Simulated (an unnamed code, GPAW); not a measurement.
# Polarisability and absorbance of two-dimensional CdBrCl (model structure)

Aim: how much light one layer of CdBrCl (model structure) absorbs, and at which energies. The structure is a model built here, which may or may not match a known phase. The cell is first relaxed with the unnamed code.

Calculated with GPAW 26.7.0; DFT, PBE, plane-wave PAW (GPAW data sets), scalar-relativistic, RPA, optical limit.

### Step 1. Set-up

The cell holds 3 atoms: 1 Cd, 1 Br and 1 Cl. Cell: a = 4.307 Å, b = 4.304 Å, c = 29.704 Å, α = 90.0°, β = 90.0°, γ = 89.9°. The Cl of the upper face replaced by Br in a single layer of CdCl2. Vacuum lies along c. The height across the vacuum is the one that the program set for its solve, not the one typed.

### Step 2. Relaxation

Spectra hang on bond lengths, so the cell is first brought to its minimum.

This step: DFT, PBE, plane-wave PAW, default files, scalar-relativistic, relaxation (unnamed code).

Input file input.yaml:

```yaml
crystal:
  lattice:
    - [4.30688265, 0.0, 0.0]
    - [0.00685821, 4.30353311, 0.0]
    - [0.0, 0.0, 18.82076046]
  atoms:
    - { symbol: Cd, position: [0.00858746, 0.49800599, 0.5001266] }
    - { symbol: Br, position: [0.50758646, 0.51474692, 0.57842594] }
    - { symbol: Cl, position: [0.0, 0.0, 0.42157406] }
  periodic: [true, true, false]
kpoints:
  mp_grid: { grid: [5, 5, 1] }
scf:
  occupations: { method: fermi_dirac, width: 0.05 }
hamiltonian:
  xc: pbe
output:
  forces: true
  stress: true
relax:
  f_tol: 0.02
  max_steps: 50
  cell: {}
```

Launch:

```console
dft run input.yaml --threads 1 --pin off --max-ram 4096MiB --backend cpu --events-out ev --progress --plain --runs-dir out
```

Numbers of over 12 decimals in the logs are rounded to 6 here.

What it wrote:

```text
Warning: crystal.periodic: the lattice vector that does not repeat stood 0.000° off the slab's normal, 18.821 Å along it as the deck builds it. The run solves the slab on a vector along the normal, 29.704 Å long, with every atom where it was (on the deck's vector they left 15.87 Å outside them, and the widest stretch free of ions among them is 1.48 Å). A fractional position that the run reports is one of the run's ce [...]
crystal.periodic: the lattice vector that does not repeat stood 0.000° off the slab's normal, 18.821 Å along it as the deck builds it. The run solves the slab on a vector along the normal, 29.704 Å long, with every atom where it was (on the deck's vector they left 15.87 Å outside them, and the widest stretch free of ions among them is 1.48 Å). A fractional position that the run reports is one of the run's cell, which [...]
Engine: dft, aarch64-unknown-linux-gnu
Pseudopotentials: kind: paw
Pseudopotential: Cd, paw, valence charge 20, recommended cutoff 420 eV (normal), Cd.paw
Pseudopotential: Br, paw, valence charge 7, recommended cutoff 420 eV (normal), Br.paw
Pseudopotential: Cl, paw, valence charge 7, recommended cutoff 420 eV (normal), Cl.paw
Functional definition: PBE
  parameter kappa = 0.804
  parameter beta = 0.066725
  exchange = pbe_x(kappa = kappa, mu = beta*pi^2/3)
  correlation = pbe_c(beta = beta)
Crystal: 3 atoms, lattice volume = 550.561 Å³
Basis set: ecut = 420 eV, 10691 PW (Γ), exchange–correlation on 60×60×400 points (8 copies of the dense FFT grid, shifted against one another)
Bands: 21, of which v1, the nominal top of the filled ones, is band 17 counted from 1 (16 counted from 0)
Symmetry: 1 space group operations
Space group: P1 (ITA 1), of the structure as read, at distance tolerance 8.2e-5 Å
k-points: 13 of 25 (time reversal used)
Non-local potential: Cd, projectors of the file, l = 0: 3, l = 1: 2, l = 2: 2, l = 3: 1
Non-local potential: Br, projectors of the file, l = 0: 2, l = 1: 2, l = 2: 2
Non-local potential: Cl, projectors of the file, l = 0: 2, l = 1: 2, l = 2: 2
PAW form: soft (Blöchl's): semilocal exchange-correlation on the pseudo side does not see the compensation charge
PAW one-centre angular grid: Cd, 590 points (default); XC on 64 Gauss nodes
PAW one-centre angular grid: Br, 110 points (default); XC on 64 Gauss nodes
PAW one-centre angular grid: Cl, 110 points (default); XC on 64 Gauss nodes
Initial density: superposition of atomic densities (neutral atoms: chi_scale 0, normalization atom), corrected by the library's trained network
Initial wavefunctions: pseudopotential atomic-orbital guess
Functional: x = pbe(κ = 0.804, μ = 0.219515), c = pbe(β = 0.066725)
SCF iter   1: F=—  HF=-12119.936340 eV  |F-HF|=—  |Δ(HF+E_count)|=         —  Δρ=3.88e-4  dr2=3.29e-3  ethr=1.77e-3  ⟨swp⟩=13.8  Hψ=2097  notcnv=0
preconditioner: auto → Resta (q_TF=auto, 1.715 Å⁻¹)  ε∞=1.5  [insulator: Δε(μ)=3.156 eV  Ē_g=11.560 eV  σ=0.050 eV  W_gap=1.00  n_scr=52 (ndim 8)  ℏωp=8.1 eV  f_vac=0.795  D(μ)=0.00/eV (n_scr^D=0)  ε∞_Penn≈1.5  vacuum switching on, ρ_ref=9.7e-3 e/Å³]
SCF iter   2: F=—  HF=-12119.938689 eV  |F-HF|=—  |Δ(HF+E_count)|=   2.35e-3  Δρ=2.65e-4  dr2=1.18e-3  ethr=9.66e-6  ⟨swp⟩=3.9  Hψ=872  notcnv=0
SCF iter   3: F=—  HF=-12119.938620 eV  |F-HF|=—  |Δ(HF+E_count)|=   6.90e-5  Δρ=1.17e-4  dr2=1.08e-4  ethr=3.49e-6  ⟨swp⟩=2.2  Hψ=347  notcnv=0
SCF iter   4: F=—  HF=-12119.939029 eV  |F-HF|=—  |Δ(HF+E_count)|=   4.09e-4  Δρ=9.68e-5  dr2=7.65e-5  ethr=3.18e-7  ⟨swp⟩=3.7  Hψ=711  notcnv=0
SCF iter   5: F=—  HF=-12119.938921 eV  |F-HF|=—  |Δ(HF+E_count)|=   1.08e-4  Δρ=2.30e-5  dr2=3.71e-6  ethr=2.25e-7  ⟨swp⟩=2.5  Hψ=417  notcnv=0
SCF iter   6: F=—  HF=-12119.938932 eV  |F-HF|=—  |Δ(HF+E_count)|=   1.04e-5  Δρ=4.44e-6  dr2=1.72e-7  ethr=1.09e-8  ⟨swp⟩=2.8  Hψ=516  notcnv=0
SCF iter   7: F=-12119.938932 eV  HF=-12119.938932 eV  |F-HF|=5.63e-9  |Δ(HF+E_count)|=   9.52e-8  Δρ=1.94e-6  dr2=2.12e-8  ethr=2.94e-10  ⟨swp⟩=6.5  Hψ=1193  notcnv=0
SCF 1 converged in 7 iterations: F = -12119.938932 eV  dr2 = 2.12e-8
  greatest PAW one-centre occupation: 1.000 electrons in one spin orbital (limit 2), on the Cd atom at site 0 (counted from 0), in its partial waves of l = 0
relax step   1: F+E_penalty+E_count = -12119.93893189 eV  Δ(F+E_penalty+E_count) = +0.000e0 eV  max|allowed force component| = 7.517e-1 eV/Å  Δτ_max = 0.0000 Å  P = -0.680 N/m  Ω = 550.561 Å³  fix = [c, alpha, beta]  reactions: c +0.000 N/m; alpha +0.000, beta +0.000 N/m/rad  (7 SCF iters, dr2 threshold 1.00e-7 eV, accepted)
Crystal: 3 atoms, lattice volume = 542.721 Å³
Basis set: ecut = 420 eV, 10543 PW (Γ), exchange–correlation on 60×60×400 points (8 copies of the dense FFT grid, shifted against one another)
Initial density: handed on by an earlier stage of this run
Initial wavefunctions: those handed on with the density
iter 1 solved again at ethr=2.82e-4 eV; its pass at ethr=3.10e-3 eV (dr2=9.58e-2 eV) is discarded
SCF iter   1: F=—  HF=-12120.010152 eV  |F-HF|=—  |Δ(HF+E_count)|=         —  Δρ=1.62e-3  dr2=9.42e-2  ethr=2.82e-4  ⟨swp⟩=2.1  Hψ=1926  notcnv=0
preconditioner: auto → Resta (q_TF=auto, 1.719 Å⁻¹)  ε∞=1.5  [insulator: Δε(μ)=3.196 eV  Ē_g=11.634 eV  σ=0.050 eV  W_gap=1.00  n_scr=52 (ndim 8)  ℏωp=8.1 eV  f_vac=0.795  D(μ)=0.00/eV (n_scr^D=0)  ε∞_Penn≈1.5  vacuum switching on, ρ_ref=9.8e-3 e/Å³]
SCF iter   2: F=—  HF=-12119.992135 eV  |F-HF|=—  |Δ(HF+E_count)|=   1.80e-2  Δρ=1.52e-3  dr2=2.81e-2  ethr=2.77e-4  ⟨swp⟩=5.4  Hψ=767  notcnv=0
SCF iter   3: F=—  HF=-12119.986163 eV  |F-HF|=—  |Δ(HF+E_count)|=   5.97e-3  Δρ=5.69e-4  dr2=1.57e-3  ethr=8.25e-5  ⟨swp⟩=3.2  Hψ=487  notcnv=0
SCF iter   4: F=—  HF=-12119.985894 eV  |F-HF|=—  |Δ(HF+E_count)|=   2.69e-4  Δρ=1.29e-4  dr2=1.21e-4  ethr=4.61e-6  ⟨swp⟩=2.0  Hψ=461  notcnv=0
SCF iter   5: F=—  HF=-12119.985820 eV  |F-HF|=—  |Δ(HF+E_count)|=   7.48e-5  Δρ=4.96e-5  dr2=1.01e-5  ethr=3.56e-7  ⟨swp⟩=2.7  Hψ=484  notcnv=0
SCF iter   6: F=—  HF=-12119.985823 eV  |F-HF|=—  |Δ(HF+E_count)|=   3.62e-6  Δρ=1.83e-5  dr2=2.41e-6  ethr=2.98e-8  ⟨swp⟩=3.2  Hψ=597  notcnv=0
SCF iter   7: F=-12119.985822 eV  HF=-12119.985823 eV  |F-HF|=9.44e-8  |Δ(HF+E_count)|=   6.28e-7  Δρ=5.28e-6  dr2=1.95e-7  ethr=8.82e-10  ⟨swp⟩=4.8  Hψ=1373  notcnv=0
SCF 2 converged in 7 iterations: F = -12119.985822 eV  dr2 = 1.95e-7
relax step   2: F+E_penalty+E_count = -12119.98582247 eV  Δ(F+E_penalty+E_count) = -4.689e-2 eV  max|allowed force component| = 2.614e-1 eV/Å  Δτ_max = 0.0860 Å  P = -0.338 N/m  Ω = 542.721 Å³  energy of the carried Pulay correction = +1.994e-4 eV  fix = [c, alpha, beta]  reactions: c -0.000 N/m; alpha -0.000, beta -0.000 N/m/rad  (7 SCF iters, dr2 threshold 3.00e-7 eV, accepted)
Crystal: 3 atoms, lattice volume = 537.802 Å³
Basis set: ecut = 420 eV, 10451 PW (Γ), exchange–correlation on 60×60×400 points (8 copies of the dense FFT grid, shifted against one another)
iter 1 solved again at ethr=1.55e-5 eV; its pass at ethr=3.10e-3 eV (dr2=5.27e-3 eV) is discarded
SCF iter   1: F=—  HF=-12119.996935 eV  |F-HF|=—  |Δ(HF+E_count)|=         —  Δρ=4.95e-4  dr2=5.31e-3  ethr=1.55e-5  ⟨swp⟩=2.0  Hψ=1877  notcnv=0
preconditioner: auto → Resta (q_TF=auto, 1.722 Å⁻¹)  ε∞=1.5  [insulator: Δε(μ)=2.950 eV  Ē_g=11.646 eV  σ=0.050 eV  W_gap=1.00  n_scr=52 (ndim 8)  ℏωp=8.2 eV  f_vac=0.794  D(μ)=0.00/eV (n_scr^D=0)  ε∞_Penn≈1.5  vacuum switching on, ρ_ref=9.8e-3 e/Å³]
SCF iter   2: F=—  HF=-12119.995904 eV  |F-HF|=—  |Δ(HF+E_count)|=   1.03e-3  Δρ=3.89e-4  dr2=1.54e-3  ethr=1.55e-5  ⟨swp⟩=3.1  Hψ=516  notcnv=0
SCF iter   3: F=—  HF=-12119.995630 eV  |F-HF|=—  |Δ(HF+E_count)|=   2.74e-4  Δρ=1.63e-4  dr2=1.26e-4  ethr=4.54e-6  ⟨swp⟩=2.6  Hψ=409  notcnv=0
SCF iter   4: F=—  HF=-12119.995469 eV  |F-HF|=—  |Δ(HF+E_count)|=   1.60e-4  Δρ=4.07e-5  dr2=8.90e-6  ethr=3.71e-7  ⟨swp⟩=2.1  Hψ=425  notcnv=0
SCF iter   5: F=—  HF=-12119.995470 eV  |F-HF|=—  |Δ(HF+E_count)|=   4.61e-7  Δρ=1.12e-5  dr2=5.23e-7  ethr=2.62e-8  ⟨swp⟩=2.8  Hψ=489  notcnv=0
SCF iter   6: F=-12119.995470 eV  HF=-12119.995470 eV  |F-HF|=2.38e-8  |Δ(HF+E_count)|=   2.84e-7  Δρ=3.25e-6  dr2=5.31e-8  ethr=8.82e-10  ⟨swp⟩=6.0  Hψ=1142  notcnv=0
SCF 3 converged in 6 iterations: F = -12119.995470 eV  dr2 = 5.31e-8
relax step   3: F+E_penalty+E_count = -12119.99546998 eV  Δ(F+E_penalty+E_count) = -9.648e-3 eV  max|allowed force component| = 4.481e-2 eV/Å  Δτ_max = 0.0274 Å  P = -0.341 N/m  Ω = 537.802 Å³  energy of the carried Pulay correction = +3.265e-4 eV  fix = [c, alpha, beta]  reactions: c -0.000 N/m; alpha +0.000, beta +0.000 N/m/rad  (6 SCF iters, dr2 threshold 3.00e-7 eV, accepted)
[...]
relax step   4: F+E_penalty+E_count = -12120.00515442 eV  Δ(F+E_penalty+E_count) = -9.684e-3 eV  max|allowed force component| = 9.557e-2 eV/Å  Δτ_max = 0.0471 Å  P = -0.213 N/m  Ω = 523.666 Å³  energy of the carried Pulay correction = +7.003e-4 eV  fix = [c, alpha, beta]  reactions: c -0.000 N/m; alpha -0.000, beta -0.000 N/m/rad  (6 SCF iters, dr2 threshold 3.00e-7 eV, accepted)
[...]
relax step   5: F+E_penalty+E_count = -12120.00836556 eV  Δ(F+E_penalty+E_count) = -3.211e-3 eV  max|allowed force component| = 5.318e-2 eV/Å  Δτ_max = 0.0218 Å  P = -0.054 N/m  Ω = 513.347 Å³  energy of the carried Pulay correction = +9.816e-4 eV  fix = [c, alpha, beta]  reactions: c +0.000 N/m; alpha +0.000, beta -0.000 N/m/rad  (6 SCF iters, dr2 threshold 3.00e-7 eV, accepted)
[...]
relax step   6: F+E_penalty+E_count = -12120.00874260 eV  Δ(F+E_penalty+E_count) = -3.770e-4 eV  max|allowed force component| = 3.194e-3 eV/Å  Δτ_max = 0.0062 Å  P = -0.013 N/m  Ω = 511.549 Å³  energy of the carried Pulay correction = +1.031e-3 eV  fix = [c, alpha, beta]  reactions: c +0.000 N/m; alpha -0.000, beta -0.000 N/m/rad  (5 SCF iters, dr2 threshold 1.77e-7 eV, accepted)
Initial wavefunctions: pseudopotential atomic-orbital guess (no wavefunctions were taken with the density)
iter 1 solved again at ethr=9.16e-6 eV; its pass at ethr=3.10e-3 eV (dr2=3.12e-3 eV) is discarded
SCF iter   1: F=—  HF=-12120.007678 eV  |F-HF|=—  |Δ(HF+E_count)|=         —  Δρ=5.48e-5  dr2=2.59e-6  ethr=9.16e-6  ⟨swp⟩=3.5  Hψ=2855  notcnv=0
eigensolver tolerance schedule: the retry pair's looser diagonalisation over-reported the residual by 1203.79 of it (diagonalisation noise at an unbounded share of the residual, at the tolerance the schedule requests for it); recorded, not acted on — ethr = c·dr2/N_el stays at c = 1.0e-1
preconditioner: auto → Resta (q_TF=auto, 1.736 Å⁻¹)  ε∞=1.5  [insulator: Δε(μ)=3.013 eV  Ē_g=11.694 eV  σ=0.050 eV  W_gap=1.00  n_scr=48 (ndim 8)  ℏωp=8.4 eV  f_vac=0.789  D(μ)=0.00/eV (n_scr^D=0)  ε∞_Penn≈1.5  vacuum switching on, ρ_ref=9.9e-3 e/Å³]
SCF iter   2: F=—  HF=-12120.007666 eV  |F-HF|=—  |Δ(HF+E_count)|=   1.25e-5  Δρ=2.48e-5  dr2=7.31e-7  ethr=7.61e-9  ⟨swp⟩=3.8  Hψ=756  notcnv=0
SCF iter   3: F=—  HF=-12120.007666 eV  |F-HF|=—  |Δ(HF+E_count)|=   6.66e-7  Δρ=8.97e-6  dr2=9.00e-8  ethr=2.15e-9  ⟨swp⟩=2.1  Hψ=374  notcnv=0
SCF iter   4: F=—  HF=-12120.007666 eV  |F-HF|=—  |Δ(HF+E_count)|=   8.36e-8  Δρ=1.24e-6  dr2=7.34e-9  ethr=2.65e-10  ⟨swp⟩=3.0  Hψ=575  notcnv=0
SCF iter   5: F=—  HF=-12120.007666 eV  |F-HF|=—  |Δ(HF+E_count)|=  3.49e-10  Δρ=4.96e-7  dr2=7.62e-10  ethr=2.16e-11  ⟨swp⟩=2.7  Hψ=462  notcnv=0
SCF iter   6: F=—  HF=-12120.007666 eV  |F-HF|=—  |Δ(HF+E_count)|=  4.04e-10  Δρ=2.02e-7  dr2=2.05e-10  ethr=2.24e-12  ⟨swp⟩=2.9  Hψ=466  notcnv=0
SCF iter   7: F=-12120.007666 eV  HF=-12120.007666 eV  |F-HF|=4.73e-11  |Δ(HF+E_count)|=  4.73e-11  Δρ=5.78e-8  dr2=1.36e-11  ethr=1.00e-12  ⟨swp⟩=7.3  Hψ=1744  notcnv=0
SCF 7 converged in 7 iterations: F = -12120.007666 eV  dr2 = 1.36e-11
relax step   7: F+E_penalty+E_count = -12120.00766633 eV  Δ(F+E_penalty+E_count) = +1.076e-3 eV  max|allowed force component| = 3.187e-3 eV/Å  Δτ_max = 0.0000 Å  P = -0.013 N/m  Ω = 511.549 Å³  fix = [c, alpha, beta]  reactions: c +0.000 N/m; alpha +0.000, beta -0.000 N/m/rad  stress off target by 2.49e-2 N/m on what of the cell is left free  SCF on the basis re-selected at this cell (its energy is not comparable with the rows above)  (7 SCF iters)
basis re-selected at this cell: Δ(F+E_penalty+E_count) = +1.076e-3 eV, ΔP = -0.000 N/m vs the last step (what re-selecting the basis moved, of the pressure what is left beyond the Pulay correction that the steps carried, after the strain that the cell walked since its last selection, with what the two solves' SCF thresholds leave and, on support functions, any second-order correction that the steps lacked; it is no m [...]
SCF converged after 7 iterations
Free energy (F): -12120.007666 eV
Harris-Foulkes:  -12120.007666 eV  (|F-HF|=4.73e-11)
Internal energy: -12120.007666 eV  (E = F + TS)
E sigma→0 (E₀):  -12120.007666 eV
Fermi energy:    -5.725579 eV
--- Per-component energies (eV) ---
  E_band       = -957.509005
  E_kinetic    = 797.149984
  E_local      = -42236.060636  (includes V_loc(G=0)·N_el)
  E_nonlocal   = 133.420371
  E_hartree    = 20671.607577
  E_xc         = -546.460111
  E_vxc        = -444.608314  (∫ρ·V_xc dr)
  E_paw        = -6990.506796  (= ΣΔE_a)
  E_vpaw       = -550.625783  (= ΣTr[D̂ρ^β])
  E_aug_tail   = 0.000104  (compensation charges beyond the density's cutoff)
  E_ewald      = 16050.841839
  E_smearing   = -0.000000  (= −TS)
  E_closure    = 0.000000  (closes the sum)
  Σ components = -12120.007666   (vs F -12120.007666, Δ=0.00e0)
--- Forces (eV/Å), atoms counted from 1 ---
  atom   1  Cd    -0.00039449    -0.00057317    -0.00318664
  atom   2  Br     0.00020264     0.00066331     0.00194961
  atom   3  Cl     0.00019754    -0.00008956     0.00123728
  max |Σ_I F_I| component: 5.69e-6 eV/Å
--- 2D stress c σ (N/m, compression-positive) ---
       -0.024937      -0.000555       0.000000
       -0.000555      -0.000315      -0.000000
        0.000000      -0.000000      -0.000000
  P = ½ c Tr σ = -0.0126 N/m
--- Relaxed structure (6 steps of the walk, 6 accepted, 1 SCFs on fresh bases) ---
  F+E_penalty+E_count = -12120.00766633 eV   max|allowed force component| = 3.187e-3 eV/Å   (the final SCF, on the basis selected at the relaxed cell)
  cell:  # Å, volume = 511.5493 Å³
    - [4.209143, -0.000595433, 0]
    - [0.0061076, 4.091445, 0]
    - [0, 0, 29.704143]
  atoms:
    - { symbol: Cd, position: [0.00546726, 0.504506, 0.315312] }
    - { symbol: Br, position: [0.505430, 0.503823, 0.369125] }
    - { symbol: Cl, position: [0.005277, 0.00442373, 0.266054] }
```

Wall time 68 s (1 thread of Arm Neoverse V2, shared host); peak memory 0.57 GiB.

With the open boundary the program solves in a cell lengthened to 29.7 Å along the normal; volumes below are of that cell.

Relaxation path:

```
step  energy less that of the first step (eV)  largest force component (eV/Å)  volume (Å³)
   1                                   0.0000                          0.7517       550.56
   2                                  -0.0469                          0.2614       542.72
   3                                  -0.0565                          0.0448       537.80
   4                                  -0.0662                          0.0956       523.67
   5                                  -0.0694                          0.0532       513.35
   6                                  -0.0698                          0.0032       511.55
  7*                                  -0.0687                          0.0032       511.55
```

Relaxation steps marked * repeat the geometry before them on a plane-wave basis chosen anew for their cell, so energy and pressure can jump there.

```
cell as run  before  after  change
      a (Å)   4.307  4.209  -2.3 %
      b (Å)   4.304  4.091  -4.9 %
      γ (°)   89.91  89.92  +0.0 %
```

The atoms that moved most (Å, along periodic axes as changes of fractional coordinates times the final cell, across vacuum about the mean position):

```
atom      dx      dy      dz  length
 Br2  -0.009  -0.045   0.078   0.090
 Cd1  -0.013   0.027  -0.047   0.055
 Cl3   0.022   0.018  -0.031   0.043
```

The relaxed structure:

```xyz
3
Lattice="4.2091 -0.0006 0.0000 0.0061 4.0914 0.0000 0.0000 0.0000 29.7041" Properties=species:S:1:pos:R:3
Cd    0.0261    2.0642    9.3661
Br    2.1305    2.0611   10.9646
Cl    0.0222    0.0181    7.9029
```

The relaxation ends with a largest force component of 0.0032 eV/Å.

[end of part 1 of 3]

[Machine, clock and banner lines and Python warnings are left out of the logs.]

[Logs are printed without paths, hosts, clocks, repeated set-up lines and the standing remarks that a program may print on its own settings, such as how far it seeks lower states.]

[Hosts, paths, dates, database ids (printed as entryN), source tags and the programs' standing remarks are cut or masked in the printed files.]
